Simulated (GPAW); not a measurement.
# Magnetic state of MnNi3 from several starts, part 2 of 2

Aim: find out whether MnNi3 carries moments, and which collinear order costs least.

GPAW 26.7.0; RPBE; plane waves with GPAW's PAW setups, scalar-relativistic.

So far. Step 2 (Start 1: ferro ++++): After 15 cycles the largest moment stands at 3.18 μB. Step 3 (Run 2 (antiferro q=(0,0,1/2) +-+--++-)): It lies 34.8 meV a seeded atom over the first start, and its largest moment is 3.20 μB against 3.18 μB.

### Step 4. Run 3 (antiferro q=(0,0,1/2) +-+-+-+-)

An opposed order shows whether the pairs that it reverses prefer unlike signs.

The cell is doubled to 8 atoms to hold this order. Its mesh is chosen so that both cells sample the same points.

order3.py reads:

```python
import json
import numpy as np
from ase import Atoms
from ase.parallel import paropen, parprint
from gpaw import GPAW

atoms = Atoms(['Mn', 'Mn', 'Ni', 'Ni', 'Ni', 'Ni', 'Ni', 'Ni'],
    cell=[[3.593, 0.0, 0.0],
         [0.0, 3.593, 0.0],
         [0.0, 0.0, 7.186]],
    scaled_positions=[[0.0, 0.0, 0.0],
         [0.0, 0.0, 0.5],
         [0.0, 0.5, 0.25],
         [0.0, 0.5, 0.75],
         [0.5, 0.0, 0.25],
         [0.5, 0.0, 0.75],
         [0.5, 0.5, 0.0],
         [0.5, 0.5, 0.5]],
    pbc=True,
    magmoms=[3.5, -3.5, 1.0, -1.0, 1.0, -1.0, 1.0, -1.0])
atoms.calc = GPAW(mode={'name': 'pw', 'ecut': 280.0},
    xc='RPBE',
    kpts={'size': (8, 8, 4), 'gamma': True},
    occupations={'name': 'fermi-dirac', 'width': 0.15},
    convergence={'density': 1e-05, 'energy': 1e-05},
    maxiter=200,
    txt='order3.txt')
e = atoms.get_potential_energy(force_consistent=True)
res = {'free_energy': e, 'energy_sigma0': atoms.get_potential_energy(), 'fermi_energy': atoms.calc.get_fermi_level()}
res['moments'] = atoms.get_magnetic_moments().tolist()
res['total'] = atoms.get_magnetic_moment()
parprint('site moments (muB):', np.round(res['moments'], 3))
parprint(f"total moment: {res['total']:.3f} muB")
parprint(f'free energy: {e:.6f} eV')
atoms.calc.write('order3.gpw')
with paropen('results.json', 'w') as f:
    json.dump(res, f)
```

On the command line:

```sh
OMP_NUM_THREADS=1 python3 order3.py > order3.log
```

The log of the run:

```text
site moments (muB): [ 3.196 -3.196 -0.     0.    -0.     0.     0.172 -0.172]
total moment: -0.000 muB
free energy: -58.892513 eV

--- order3.txt ---
Input parameters:
  mode=PW(ecut=280.0),
  convergence={'density': 1e-05, 'energy': 1e-05},
  kpts=MonkhorstPack(size=(8, 8, 4), gamma=True),
  maxiter=200,
  occupations=Occupations(name='fermi-dirac', width=0.15),
  xc=XC(name='RPBE')

Diagonalizing LCAO Hamiltonian
[...]
|         54 |         7.824 |     0.990 |         7.824 |     0.990 |
[...]
|         64 |        10.095 |     0.000 |        10.095 |     0.000 |
|         65 |        10.216 |     0.000 |        10.216 |     0.000 |
|         66 |        10.216 |     0.000 |        10.216 |     0.000 |
|        ... |               |           |               |           |
|         79 |        18.605 |     0.000 |        18.605 |     0.000 |

No gap
No difference between direct/indirect transitions


[key lines of the parts left out:]
Free energy:     -58.892513
Converged in 22 steps
dipole moment: (-30.864994, -30.864994, -30.869341)  # |e|*Ang
Fermi level: 8.521
```

Elapsed: 4.5 min, on 1 MPI rank of Arm Neoverse V2, shared host; peak memory 0.3 GiB.

Spin moment in the augmentation sphere by atom:

```
atom  spin moment in the augmentation sphere (μB)
 Mn1                                         3.20
 Mn2                                        -3.20
 Ni3                                         0.00
 Ni4                                         0.00
 Ni5                                         0.00
 Ni6                                         0.00
 Ni7                                         0.17
 Ni8                                        -0.17
```

Read from the output:

```
magnetization : 0 μB
final state   : antiferromagnetic
```

The moments seeded on 4 Ni atoms fell under 0.15 μB.

It lies 34.8 meV a seeded atom over the first start, and its largest moment is 3.20 μB against 3.18 μB.

### Step 5. Run 4 (antiferro q=(1/2,1/2,1/2) +-+-+-+-)

An opposed order shows whether the pairs that it reverses prefer unlike signs.

This order needs a doubled cell of 8 atoms. Its mesh is chosen so that both cells sample the same points.

order4.py reads:

```python
import json
import numpy as np
from ase import Atoms
from ase.parallel import paropen, parprint
from gpaw import GPAW

atoms = Atoms(['Mn', 'Mn', 'Ni', 'Ni', 'Ni', 'Ni', 'Ni', 'Ni'],
    cell=[[7.186, 0.0, 0.0],
         [3.593, 3.593, 0.0],
         [3.593, 0.0, 3.593]],
    scaled_positions=[[0.0, 0.0, 0.0],
         [0.5, 0.0, 0.0],
         [0.5, 0.5, 0.5],
         [0.0, 0.5, 0.5],
         [0.0, 0.0, 0.5],
         [0.5, 0.0, 0.5],
         [0.0, 0.5, 0.0],
         [0.5, 0.5, 0.0]],
    pbc=True,
    magmoms=[3.5, -3.5, 1.0, -1.0, 1.0, -1.0, 1.0, -1.0])
atoms.calc = GPAW(mode={'name': 'pw', 'ecut': 280.0},
    xc='RPBE',
    kpts={'size': (4, 8, 8), 'gamma': True},
    occupations={'name': 'fermi-dirac', 'width': 0.15},
    convergence={'density': 1e-05, 'energy': 1e-05},
    maxiter=200,
    txt='order4.txt')
e = atoms.get_potential_energy(force_consistent=True)
res = {'free_energy': e, 'energy_sigma0': atoms.get_potential_energy(), 'fermi_energy': atoms.calc.get_fermi_level()}
res['moments'] = atoms.get_magnetic_moments().tolist()
res['total'] = atoms.get_magnetic_moment()
parprint('site moments (muB):', np.round(res['moments'], 3))
parprint(f"total moment: {res['total']:.3f} muB")
parprint(f'free energy: {e:.6f} eV')
atoms.calc.write('order4.gpw')
with paropen('results.json', 'w') as f:
    json.dump(res, f)
```

On the command line:

```sh
OMP_NUM_THREADS=1 python3 order4.py > order4.log
```

The log of the run:

```text
site moments (muB): [ 3.165 -3.165 -0.     0.    -0.     0.    -0.     0.   ]
total moment: 0.000 muB
free energy: -58.775762 eV

--- order4.txt ---
Input parameters:
  mode=PW(ecut=280.0),
  convergence={'density': 1e-05, 'energy': 1e-05},
  kpts=MonkhorstPack(size=(4, 8, 8), gamma=True),
  maxiter=200,
  occupations=Occupations(name='fermi-dirac', width=0.15),
  xc=XC(name='RPBE')

Diagonalizing LCAO Hamiltonian
[...]
|         58 |         8.368 |     0.802 |         8.368 |     0.802 |
[...]
|         68 |        10.249 |     0.000 |        10.249 |     0.000 |
|         69 |        10.389 |     0.000 |        10.389 |     0.000 |
|         70 |        10.389 |     0.000 |        10.389 |     0.000 |
|        ... |               |           |               |           |
|         79 |        17.886 |     0.000 |        17.886 |     0.000 |

No gap
No difference between direct/indirect transitions


[key lines of the parts left out:]
Free energy:     -58.775762
Converged in 18 steps
dipole moment: (-121.990549, -30.888494, -30.888494)  # |e|*Ang
Fermi level: 8.578
```

The job ended after 7.6 min (1 MPI rank; peak memory 0.44 GiB).

This step gave:

- magnetization: 0 μB
- final state: antiferromagnetic
- largest moment: 3.165 μB

The moments seeded on 6 Ni atoms fell under 0.15 μB.

It lies 49.4 meV a seeded atom over the first start, and its largest moment is 3.17 μB against 3.18 μB.

### Step 6. Start 5: no spin polarisation

A run without seeds gives the energy of the state without moments.

nospin.py reads:

```python
import json
import numpy as np
from ase import Atoms
from ase.parallel import paropen, parprint
from gpaw import GPAW

atoms = Atoms(['Mn', 'Ni', 'Ni', 'Ni'],
    cell=[[3.593, 0.0, 0.0],
         [0.0, 3.593, 0.0],
         [0.0, 0.0, 3.593]],
    scaled_positions=[[0.0, 0.0, 0.0],
         [0.0, 0.5, 0.5],
         [0.5, 0.0, 0.5],
         [0.5, 0.5, 0.0]],
    pbc=True)
atoms.calc = GPAW(mode={'name': 'pw', 'ecut': 280.0},
    xc='RPBE',
    kpts={'size': (8, 8, 8), 'gamma': True},
    occupations={'name': 'fermi-dirac', 'width': 0.15},
    convergence={'density': 1e-05, 'energy': 1e-05},
    maxiter=200,
    txt='nospin.txt')
e = atoms.get_potential_energy(force_consistent=True)
res = {'free_energy': e, 'energy_sigma0': atoms.get_potential_energy(), 'fermi_energy': atoms.calc.get_fermi_level()}
parprint(f'free energy: {e:.6f} eV')
atoms.calc.write('nospin.gpw')
with paropen('results.json', 'w') as f:
    json.dump(res, f)
```

On the command line:

```sh
OMP_NUM_THREADS=1 python3 nospin.py > nospin.log
```

The log of the run:

```text
free energy: -28.613105 eV

--- nospin.txt ---
Input parameters:
  mode=PW(ecut=280.0),
  convergence={'density': 1e-05, 'energy': 1e-05},
  kpts=MonkhorstPack(size=(8, 8, 8), gamma=True),
  maxiter=200,
  occupations=Occupations(name='fermi-dirac', width=0.15),
  xc=XC(name='RPBE')

Diagonalizing LCAO Hamiltonian
Converting LCAO to pw mode
   .--------.
  /|        |
 * |        |
 |Ni        |
 | .-Ni-----.
[...]
|        ... |               |           |
|         21 |         6.575 |     2.000 |
|         22 |         6.575 |     2.000 |
|         23 |         7.619 |     1.995 |
|         24 |         7.619 |     1.995 |
[...]
|         34 |        10.792 |     0.000 |
|         35 |        10.792 |     0.000 |
|         36 |        10.792 |     0.000 |
|        ... |               |           |
|         41 |        22.093 |     0.000 |

No gap
No difference between direct/indirect transitions


[key lines of the parts left out:]
Free energy:     -28.613105
Converged in 13 steps
dipole moment: (-15.498644, -15.498644, -15.498644)  # |e|*Ang
Fermi level: 8.530
```

Elapsed: 19 s, on 1 MPI rank; peak memory 0.15 GiB.

Numbers from this step:

| Property | Result |
| --- | --- |
| final state | non-magnetic (no spin polarisation) |

It lies 243 meV a seeded atom over the first start.

### Step 7. Energies of the orders

These are free energies at a smearing of 0.15 eV, so its entropy term is in the differences. They are divided by the number of seeded atoms, so that cells of unlike size compare. Wavevectors q in the names are fractions of the reciprocal vectors of the first run's cell.

Orders:

```
                             start        final state  typed order kept  energy over the lowest (meV a seeded atom)  largest site moment (μB)  net moment (μB a primitive cell)  mesh matched  CPU time (s)
                        ferro ++++      ferromagnetic               yes                                           0                     3.179                             4.677           yes         40.97
    antiferro q=(0,0,1/2) +-+--++-  antiferromagnetic                no                                       34.81                     3.196                           1.58e-4           yes         299.4
    antiferro q=(0,0,1/2) +-+-+-+-  antiferromagnetic                no                                       34.81                     3.196                                 0           yes         270.8
antiferro q=(1/2,1/2,1/2) +-+-+-+-  antiferromagnetic                no                                       49.41                     3.165                                 0           yes         454.6
              no spin polarisation       non-magnetic                 -                                       243.1                         0                                 0           yes         18.51
```

### Step 8. What came out

```yaml
lowest_state_found: ferromagnetic (typed ferro ++++)
largest_site_moment: 3.18 μB
next_state: antiferromagnetic, 34.8 meV a seeded atom higher
energy_gained_by_spin_polarisation: 243 meV a seeded atom
```

What this shows: The lowest state found is ferromagnetic, reached from the start ferro ++++, with moments up to 3.18 μB. The next state costs 35 meV a seeded atom. Forming the largest moments gains far more than ordering them, so they should outlast the ordering temperature. 3 starts left the typed pattern (a sign turned or a seeded moment died), so such an energy belongs to the state reached, not the one typed. Only 5 starts are shown; other collinear patterns, canted and longer-period orders are not.

[Logs and program files are shortened in this print: banners, set-up blocks, solver, clock and traceback lines can be left out without a mark of their own.]

[Logs are printed without paths, hosts, clocks, repeated set-up lines and the standing remarks that a program may print on its own settings, such as how far it seeks lower states.]

[Hosts, paths, dates, database ids (printed as entryN), source tags and the programs' standing remarks are cut or masked in the printed files.]

[Where a cell is said to come from a database of computed structures, the database is the Materials Project.]
